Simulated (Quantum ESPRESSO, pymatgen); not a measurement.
# LiTaO3: a ladder of relaxations against experiment

The experiment: a structure determination of LiTaO3 (doi:10.1107/S010876819600777X, 1997; from the Crystallography Open Database) gives coordinates of symmetry R3c and, in the standard setting, a = 5.1540 Å, c = 13.7830 Å, at 293 K. Of 1 other database entry left by a screen for date, conditions and known doubts (one for each paper, copies merged, outliers from papers on other subjects dropped), 1 agrees within 0.3 % on the edges; its volume differs by less than 0.1 %. The calculations give a static lattice, without the thermal and zero-point expansion that the measured cell holds, so a cell somewhat smaller than measured can be the better one. The base settings aren't converged: a higher cutoff moves the PBE volume by +0.5 %. How near does each level of theory come, and at what cost?

Method: plane-wave DFT, scalar-relativistic, without spin-orbit coupling; levels PBE, PBEsol, LDA, rVV10, rev-vdW-DF2 and PBE-D3(BJ), program as each step says, in Quantum ESPRESSO 7.5.

**1. Set-up**

Symmetry: R3c, No. 161, trigonal system. The conventional cell has a = 5.154 Å, b = 5.154 Å, c = 13.783 Å, α = 90.00°, β = 90.00°, γ = 120.00°. Nearest to Li lie 6 O at 2.04 to 2.31 Å. Nearest to Ta lie 6 O at 1.91 to 2.07 Å. Nearest to O lie 2 Ta at 1.91 to 2.07 Å and 2 Li at 2.04 to 2.31 Å. Farther neighbours and most contacts between anions are not listed.

**2. PBE, the base run (Quantum ESPRESSO, GBRV 1.5 ultrasoft)**

PBE is the base level; it sets the cell against which the other runs are read. The cutoff is 544 eV.

File pw.in:

```
&control
  calculation = 'vc-relax'
  pseudo_dir = './'
  outdir = './tmp'
  disk_io = 'none'
  tstress = .true.
  tprnfor = .true.
  forc_conv_thr = 3.89e-04
  etot_conv_thr = 1.0e-4
  nstep = 60
/
&system
  ibrav = 0
  nat = 10
  ntyp = 3
  ecutwfc = 40
  ecutrho = 240
  occupations = 'smearing'
  smearing = 'fd'
  degauss = 0.00367
/
&electrons
  conv_thr = 5.0e-08
  mixing_beta = 0.4
  electron_maxstep = 120
/
&ions
/
&cell
  press_conv_thr = 0.15
/
ATOMIC_SPECIES
  Li 6.940 li_pbe_v1.4.uspp.F.UPF
  Ta 180.948 ta_pbe_v1.uspp.F.UPF
  O 15.999 o_pbe_v1.2.uspp.F.UPF
CELL_PARAMETERS angstrom
  2.57700000 1.48783164 4.59433333
  -2.57700000 1.48783164 4.59433333
  0.00000000 -2.97566329 4.59433333
ATOMIC_POSITIONS crystal
  Li 0.28080000 0.28080000 0.28080000
  Li 0.78080000 0.78080000 0.78080000
  Ta 0.00090000 0.00090000 0.00090000
  Ta 0.50090000 0.50090000 0.50090000
  O 0.11927000 0.36370000 0.72643000
  O 0.72643000 0.11927000 0.36370000
  O 0.36370000 0.72643000 0.11927000
  O 0.22643000 0.86370000 0.61927000
  O 0.86370000 0.61927000 0.22643000
  O 0.61927000 0.22643000 0.86370000
K_POINTS automatic
  6 6 6 0 0 0
```

Started as:

```sh
$ OMP_NUM_THREADS=1 mpirun -n 4 pw.x -nk 4 -in pw.in > pw.x.log
```

The log of the run:

```text
Program PWSCF v.7.5 starts

     This program is part of the open-source Quantum ESPRESSO suite
     for quantum simulation of materials; please cite
         "P. Giannozzi et al., J. Phys.:Condens. Matter 21 395502 (2009);
         "P. Giannozzi et al., J. Phys.:Condens. Matter 29 465901 (2017);
         "P. Giannozzi et al., J. Chem. Phys. 152 154105 (2020);
          URL
     in publications or presentations arising from this work. More details at

     Parallel version (MPI & OpenMP), running on       4 processor cores
     Number of MPI processes:                 4
     Threads/MPI process:                     1

     MPI processes distributed on     1 nodes
     9869 MiB available memory on the printing compute node when the environment starts

     Current dimensions of program PWSCF are:
     Max number of different atomic species (ntypx) = 10
     Max number of k-points (npk) =  40000
     Max angular momentum in pseudopotentials (lmaxx) =  4
     Message from routine setup:
     using ibrav=0 with symmetry is DISCOURAGED, use correct ibrav instead

     K-points division:     npool     =       4
     Subspace diagonalization in iterative solution of the eigenvalue problem:
     a serial algorithm will be used

     G-vector sticks info
     --------------------
     sticks:   dense  smooth     PW     G-vecs:    dense   smooth      PW
     Sum        1697    1127    343                44809    24377    4081

     Using Slab Decomposition

     bravais-lattice index     =            0
     lattice parameter (alat)  =      10.3440  a.u.
     unit-cell volume          =     713.2447 (a.u.)^3
     number of atoms/cell      =           10
     number of atomic types    =            3
     number of electrons       =        68.00
     number of Kohn-Sham states=           41
     kinetic-energy cutoff     =      40.0000  Ry
     charge density cutoff     =     240.0000  Ry
     scf convergence threshold =      5.0E-08
     mixing beta               =       0.4000
     number of iterations used =            8  plain     mixing
     energy convergence thresh.=      1.0E-04
     force convergence thresh. =      3.9E-04
     press convergence thresh. =      1.5E-01
     Exchange-correlation= SLA  PW   PBE  PBE
                           (   1   4   3   4   0   0   0)
     nstep                     =           60

     celldm(1)=  10.343980  celldm(2)=   0.000000  celldm(3)=   0.000000
     celldm(4)=   0.000000  celldm(5)=   0.000000  celldm(6)=   0.000000

     crystal axes: (cart. coord. in units of alat)
               a(1) = (   0.470788   0.271810   0.839332 )
               a(2) = (  -0.470788   0.271810   0.839332 )
               a(3) = (   0.000000  -0.543619   0.839332 )

     reciprocal axes: (cart. coord. in units 2 pi/alat)
               b(1) = (  1.062049  0.613174  0.397141 )
               b(2) = ( -1.062049  0.613174  0.397141 )
               b(3) = (  0.000000 -1.226348  0.397141 )

     PseudoPot. # 1 for Li read from file:
     ./li_pbe_v1.4.uspp.F.UPF
     Pseudo is Ultrasoft, Zval =  3.0
     Generated by new atomic code, or converted to UPF format
     Using radial grid of  751 points,  5 beta functions with:
                l(1) =   0
                l(2) =   0
                l(3) =   0
                l(4) =   1
                l(5) =   1
     Q(r) pseudized with 10 coefficients,  rinner =    1.150   1.150   1.150

     PseudoPot. # 2 for Ta read from file:
     ./ta_pbe_v1.uspp.F.UPF
     Pseudo is Ultrasoft + core correction, Zval = 13.0
     Generated by new atomic code, or converted to UPF format
     Using radial grid of  921 points,  7 beta functions with:
                l(1) =   0
                l(2) =   0
                l(3) =   1
                l(4) =   1
                l(5) =   2
[...]
Q(r) pseudized with  6 coefficients,  rinner =    1.300   1.300   1.300
                                                       1.300   1.300   1.300
                                                       1.300

     PseudoPot. # 3 for O  read from file:
     ./o_pbe_v1.2.uspp.F.UPF
     Pseudo is Ultrasoft + core correction, Zval =  6.0
     Generated by new atomic code, or converted to UPF format
     Using radial grid of  737 points,  5 beta functions with:
[...]
Q(r) pseudized with  8 coefficients,  rinner =    0.900   0.900   0.900
                                                       0.900   0.900

     atomic species   valence    mass     pseudopotential
     Li                3.00     6.94000     Li( 1.00)
     Ta               13.00   180.94800     Ta( 1.00)
     O                 6.00    15.99900     O ( 1.00)

      6 Sym. Ops. (no inversion) found ( 3 have fractional translation)

   Cartesian axes

     site n.     atom                  positions (alat units)
         1        Li     tau(   1) = (  -0.0000000  -0.0000000   0.7070531  )
         2        Li     tau(   2) = (   0.0000000  -0.0000000   1.9660509  )
         3        Ta     tau(   3) = (   0.0000000  -0.0000000   0.0022662  )
         4        Ta     tau(   4) = (   0.0000000  -0.0000000   1.2612639  )
         5        O      tau(   5) = (  -0.1150748  -0.2636255   1.0150879  )
[...]
Q(r) pseudized with  6 coefficients,  rinner =    1.300   1.300   1.300
                                                       1.300   1.300   1.300
                                                       1.300

     PseudoPot. # 3 for O  read from file:
     ./o_pbe_v1.2.uspp.F.UPF
     Pseudo is Ultrasoft + core correction, Zval =  6.0
     Generated by new atomic code, or converted to UPF format
     Using radial grid of  737 points,  5 beta functions with:
                l(1) =   0
                l(2) =   0
                l(3) =   1
                l(4) =   1
                l(5) =   2
     Q(r) pseudized with  8 coefficients,  rinner =    0.900   0.900   0.900
                                                       0.900   0.900

     atomic species   valence    mass     pseudopotential
     Li                3.00     6.94000     Li( 1.00)
     Ta               13.00   180.94800     Ta( 1.00)
     O                 6.00    15.99900     O ( 1.00)

      6 Sym. Ops. (no inversion) found ( 3 have fractional translation)

   Cartesian axes

     site n.     atom                  positions (alat units)
         1        Li     tau(   1) = (  -0.0000000  -0.0000000   0.7165437  )
         2        Li     tau(   2) = (   0.0000000  -0.0000000   1.9865033  )
         3        Ta     tau(   3) = (   0.0000000  -0.0000000  -0.0006483  )
         4        Ta     tau(   4) = (  -0.0000000  -0.0000000   1.2693114  )
         5        O      tau(   5) = (  -0.1169060  -0.2654674   1.0237927  )
         6        O      tau(   6) = (   0.2883545   0.0314901   1.0237927  )
         7        O      tau(   7) = (  -0.1714485   0.2339772   1.0237927  )
         8        O      tau(   8) = (  -0.3020393  -0.0393911   1.4471126  )
         9        O      tau(   9) = (   0.1169060   0.2812692   1.4471126  )
        10        O      tau(  10) = (   0.1851333  -0.2418782   1.4471126  )

     number of k points=    32  Fermi-Dirac smearing, width (Ry)=  0.0037
     [... k-point list left out ...]

     Dense  grid:    45625 G-vectors     FFT dimensions: (  54,  54,  54)

     Smooth grid:    24821 G-vectors     FFT dimensions: (  48,  48,  48)

     Estimated max dynamical RAM per process >     138.02 MB

     Estimated total dynamical RAM >     518.67 MB

     Check: negative core charge=   -0.000003

     Initial potential from superposition of free atoms

     starting charge      67.0963, renormalised to      68.0000

[...]
Starting wfcs are   60 randomized atomic wfcs

[...]
per-process dynamical memory:    78.2 Mb

     Self-consistent Calculation

[...]
total energy              =    -507.61965405 Ry
[...]
iteration #  8     ecut=    40.00 Ry     beta= 0.40
     Davidson diagonalization with overlap
     ethr =  9.45E-08,  avg # of iterations =  2.0

[...]
total cpu time spent up to now is      584.9 secs

     total energy              =    -507.61966650 Ry
     estimated scf accuracy    <       0.00000362 Ry

     iteration #  9     ecut=    40.00 Ry     beta= 0.40
     Davidson diagonalization with overlap
     ethr =  5.33E-09,  avg # of iterations =  4.0

[...]
total cpu time spent up to now is      590.1 secs

     total energy              =    -507.61966760 Ry
     estimated scf accuracy    <       0.00000044 Ry

     iteration # 10     ecut=    40.00 Ry     beta= 0.40
     Davidson diagonalization with overlap
     ethr =  6.44E-10,  avg # of iterations =  2.7

     negative rho (up, down):  1.985E-01 0.000E+00

     total cpu time spent up to now is      595.1 secs

     total energy              =    -507.61966774 Ry
     estimated scf accuracy    <          5.6E-09 Ry

     iteration # 11     ecut=    40.00 Ry     beta= 0.40
     Davidson diagonalization with overlap
     ethr =  8.26E-12,  avg # of iterations =  4.6

     negative rho (up, down):  1.985E-01 0.000E+00

     total cpu time spent up to now is      601.2 secs

     total energy              =    -507.61966775 Ry
     estimated scf accuracy    <          1.9E-09 Ry

     iteration # 12     ecut=    40.00 Ry     beta= 0.40
     Davidson diagonalization with overlap
     ethr =  2.73E-12,  avg # of iterations =  2.0

     negative rho (up, down):  1.985E-01 0.000E+00

     total cpu time spent up to now is      605.8 secs

     End of self-consistent calculation
     [... eigenvalues left out ...]
     the Fermi energy is     9.6793 ev

!    total energy              =    -507.61966775 Ry
     estimated scf accuracy    <          3.2E-11 Ry
     smearing contrib. (-TS)   =      -0.00000000 Ry
     internal energy E=F+TS    =    -507.61966775 Ry

     The total energy is F=E-TS. E is the sum of the following terms:
     one-electron contribution =    -150.18345183 Ry
     hartree contribution      =     105.51818883 Ry
     xc contribution           =    -135.38749027 Ry
     ewald contribution        =    -327.56691448 Ry

     convergence has been achieved in  12 iterations

     negative rho (up, down):  1.985E-01 0.000E+00

     Forces acting on atoms (cartesian axes, Ry/au):

[...]
atom    6 type  3   force =    -0.00003573    0.00009897   -0.00000698
     atom    7 type  3   force =    -0.00006785   -0.00008043   -0.00000698
     atom    8 type  3   force =     0.00006785   -0.00008043   -0.00000698
     atom    9 type  3   force =    -0.00010358   -0.00001855   -0.00000698
     atom   10 type  3   force =     0.00003573    0.00009897   -0.00000698

     Total force =     0.000260     Total SCF correction =     0.000012

     Computing stress (Cartesian axis) and pressure

     negative rho (up, down):  1.985E-01 0.000E+00
          total   stress  (Ry/bohr**3)                   (kbar)     P=        0.65
   0.00000397  -0.00000000  -0.00000000            0.58       -0.00       -0.00
  -0.00000000   0.00000397   0.00000000           -0.00        0.58        0.00
  -0.00000000   0.00000000   0.00000531           -0.00        0.00        0.78

     Message from routine punch:
     Nothing written, as per user request (disk_io='none')

     [... timings left out ...]
=------------------------------------------------------------------------------=
   JOB DONE.
=------------------------------------------------------------------------------=
```

The job ended after 10 min (4 MPI ranks of Arm Neoverse N1, shared host; peak memory 0.72 GiB).

Step by step:

| step | energy less that of the first step (eV) | largest force (eV/Å) | volume (Å³) |
| --- | --- | --- | --- |
| 1 | 0.0000 | 0.3034 | 105.69 |
| 2 | -0.0374 | 0.1432 | 108.64 |
| 3 | -0.0428 | 0.0612 | 107.93 |
| 4 | -0.0434 | 0.0591 | 107.87 |
| 5 | -0.0438 | 0.0505 | 107.87 |
| 6 | -0.0442 | 0.0333 | 107.88 |
| 7 | -0.0444 | 0.0152 | 107.91 |
| 8 | -0.0444 | 0.0136 | 107.91 |
| 9 | -0.0445 | 0.0120 | 107.90 |
| 10 | -0.0445 | 0.0101 | 107.87 |
| 11 | -0.0445 | 0.0144 | 107.85 |
| 12 | -0.0446 | 0.0144 | 107.83 |
| 13 | -0.0446 | 0.0087 | 107.81 |
| 14 | -0.0446 | 0.0036 | 107.82 |
| 15 | -0.0446 | 0.0022 | 107.84 |
| 16 | -0.0548 | 0.0027 | 107.84 |

| conventional cell, symmetrised | before | after | change |
| --- | --- | --- | --- |
| a (Å) | 5.154 | 5.184 | +0.6 % |
| b (Å) | 5.154 | 5.184 | +0.6 % |
| c (Å) | 13.783 | 13.903 | +0.9 % |
| volume (Å³/atom) | 10.57 | 10.78 | +2.0 % |

The atoms that moved most (Å, as changes of fractional coordinates times the final cell):

| atom | dx | dy | dz | length |
| --- | --- | --- | --- | --- |
| Li1 | 0.000 | 0.000 | 0.018 | 0.018 |
| Li2 | 0.000 | 0.000 | 0.018 | 0.018 |
| Ta4 | 0.000 | 0.000 | -0.016 | 0.016 |
| Ta3 | 0.000 | 0.000 | -0.016 | 0.016 |
| O9 | 0.006 | -0.002 | -0.001 | 0.007 |
| O5 | -0.006 | -0.002 | -0.001 | 0.007 |
| O10 | -0.005 | -0.005 | -0.001 | 0.007 |
| O6 | 0.005 | -0.005 | -0.001 | 0.007 |

The relaxed structure:

```cif
data_structure
_symmetry_space_group_name_H-M 'P 1'
_symmetry_Int_Tables_number 1
_cell_length_a 5.5167
_cell_length_b 5.5167
_cell_length_c 5.5167
_cell_angle_alpha 56.044
_cell_angle_beta 56.044
_cell_angle_gamma 56.044
_cell_volume 107.84
loop_
_atom_site_label
_atom_site_type_symbol
_atom_site_fract_x
_atom_site_fract_y
_atom_site_fract_z
_atom_site_occupancy
Li1 Li 0.28211 0.28211 0.28211 1
Li2 Li 0.78211 0.78211 0.78211 1
Ta3 Ta 0.99974 0.99974 0.99974 1
Ta4 Ta 0.49974 0.49974 0.49974 1
O5 O 0.11778 0.36468 0.72678 1
O6 O 0.72678 0.11778 0.36468 1
O7 O 0.36468 0.72678 0.11778 1
O8 O 0.22678 0.86468 0.61778 1
O9 O 0.86468 0.61778 0.22678 1
O10 O 0.61778 0.22678 0.86468 1
```

Quantum ESPRESSO ends a cell relaxation with one calculation on a basis chosen anew, whose energy isn't comparable with those of the walk. The program keeps the symmetry of the start, so no distortion to lower symmetry was tested.

Conventional cell: a = 5.1836 Å (+0.57 %), c = 13.9030 Å (+0.87 %); volume 10.784 Å³ an atom.

PBE: volume error +2.0 %.

**3. PBEsol**

PBEsol weakens the gradient correction of PBE to suit densely packed solids, so it should fall between LDA and PBE.

pw.in, as its differences from that of step 2:

```diff
@@ -32,5 +32,5 @@
 ATOMIC_SPECIES
-  Li 6.940 li_pbe_v1.4.uspp.F.UPF
-  Ta 180.948 ta_pbe_v1.uspp.F.UPF
-  O 15.999 o_pbe_v1.2.uspp.F.UPF
+  Li 6.940 li_pbesol_v1.4.uspp.F.UPF
+  Ta 180.948 ta_pbesol_v1.uspp.F.UPF
+  O 15.999 o_pbesol_v1.2.uspp.F.UPF
 CELL_PARAMETERS angstrom
```

The log of the run:

```text
[banner, memory and clock lines left out]
Program PWSCF v.7.5 starts

          URL

     Message from routine setup:
     using ibrav=0 with symmetry is DISCOURAGED, use correct ibrav instead

     G-vector sticks info

     bravais-lattice index     =            0
     lattice parameter (alat)  =      10.3440  a.u.
     unit-cell volume          =     713.2447 (a.u.)^3
     number of atoms/cell      =           10
[...]
Computing stress (Cartesian axis) and pressure

     negative rho (up, down):  1.978E-01 0.000E+00
          total   stress  (Ry/bohr**3)                   (kbar)     P=       -0.24
[...]
-0.00000000  -0.00000225  -0.00000000           -0.00       -0.33       -0.00
   0.00000000  -0.00000000  -0.00000041            0.00       -0.00       -0.06

     Message from routine punch:
     Nothing written, as per user request (disk_io='none')

     [... timings left out ...]
[key lines of the parts left out:]
!    total energy              =    -506.75619801 Ry
the Fermi energy is    10.0027 ev
convergence has been achieved in  12 iterations
```

Run time: 12 min. Hardware: 4 MPI ranks; peak memory 0.72 GiB; 47 min of CPU time.

Conventional cell: a = 5.1342 Å (-0.38 %), c = 13.7602 Å (-0.17 %); volume 10.471 Å³ an atom.

PBEsol: volume error -0.9 %, against +2.0 % for PBE; the edges move by 1.03 % at most.

**4. LDA**

The local density approximation comes next; it usually gives cells that are too small.

pw.in, as its differences from that of step 3:

```diff
@@ -32,5 +32,5 @@
 ATOMIC_SPECIES
-  Li 6.940 li_pbesol_v1.4.uspp.F.UPF
-  Ta 180.948 ta_pbesol_v1.uspp.F.UPF
-  O 15.999 o_pbesol_v1.2.uspp.F.UPF
+  Li 6.940 li_lda_v1.4.uspp.F.UPF
+  Ta 180.948 ta_lda_v1.uspp.F.UPF
+  O 15.999 o_lda_v1.2.uspp.F.UPF
 CELL_PARAMETERS angstrom
```

The log of the run:

```text
[banner, memory and clock lines left out]
Program PWSCF v.7.5 starts

          URL

     Message from routine setup:
     using ibrav=0 with symmetry is DISCOURAGED, use correct ibrav instead

     G-vector sticks info

     bravais-lattice index     =            0
     lattice parameter (alat)  =      10.3440  a.u.
     unit-cell volume          =     713.2447 (a.u.)^3
     number of atoms/cell      =           10
[...]
Computing stress (Cartesian axis) and pressure

     negative rho (up, down):  1.953E-01 0.000E+00
          total   stress  (Ry/bohr**3)                   (kbar)     P=       -0.87
[...]
-0.00000000  -0.00000658  -0.00000000           -0.00       -0.97       -0.00
   0.00000000  -0.00000000  -0.00000464            0.00       -0.00       -0.68

     Message from routine punch:
     Nothing written, as per user request (disk_io='none')

     [... timings left out ...]
[key lines of the parts left out:]
!    total energy              =    -507.32203497 Ry
the Fermi energy is    10.3518 ev
convergence has been achieved in  12 iterations
```

Elapsed: 13 min, on 4 MPI ranks; peak memory 0.71 GiB.

Conventional cell: a = 5.0725 Å (-1.58 %), c = 13.6558 Å (-0.92 %); volume 10.143 Å³ an atom.

LDA: volume error -4.0 %, against +2.0 % for PBE; the edges move by 2.14 % at most.

[end of part 1 of 2]

[Logs are printed without paths, hosts, clocks, repeated set-up lines and the standing remarks that a program may print on its own settings, such as how far it seeks lower states.]

[Hosts, paths, dates, database ids (printed as entryN), source tags and the programs' standing remarks are cut or masked in the printed files.]

[Quantum ESPRESSO's closing line is left out.]
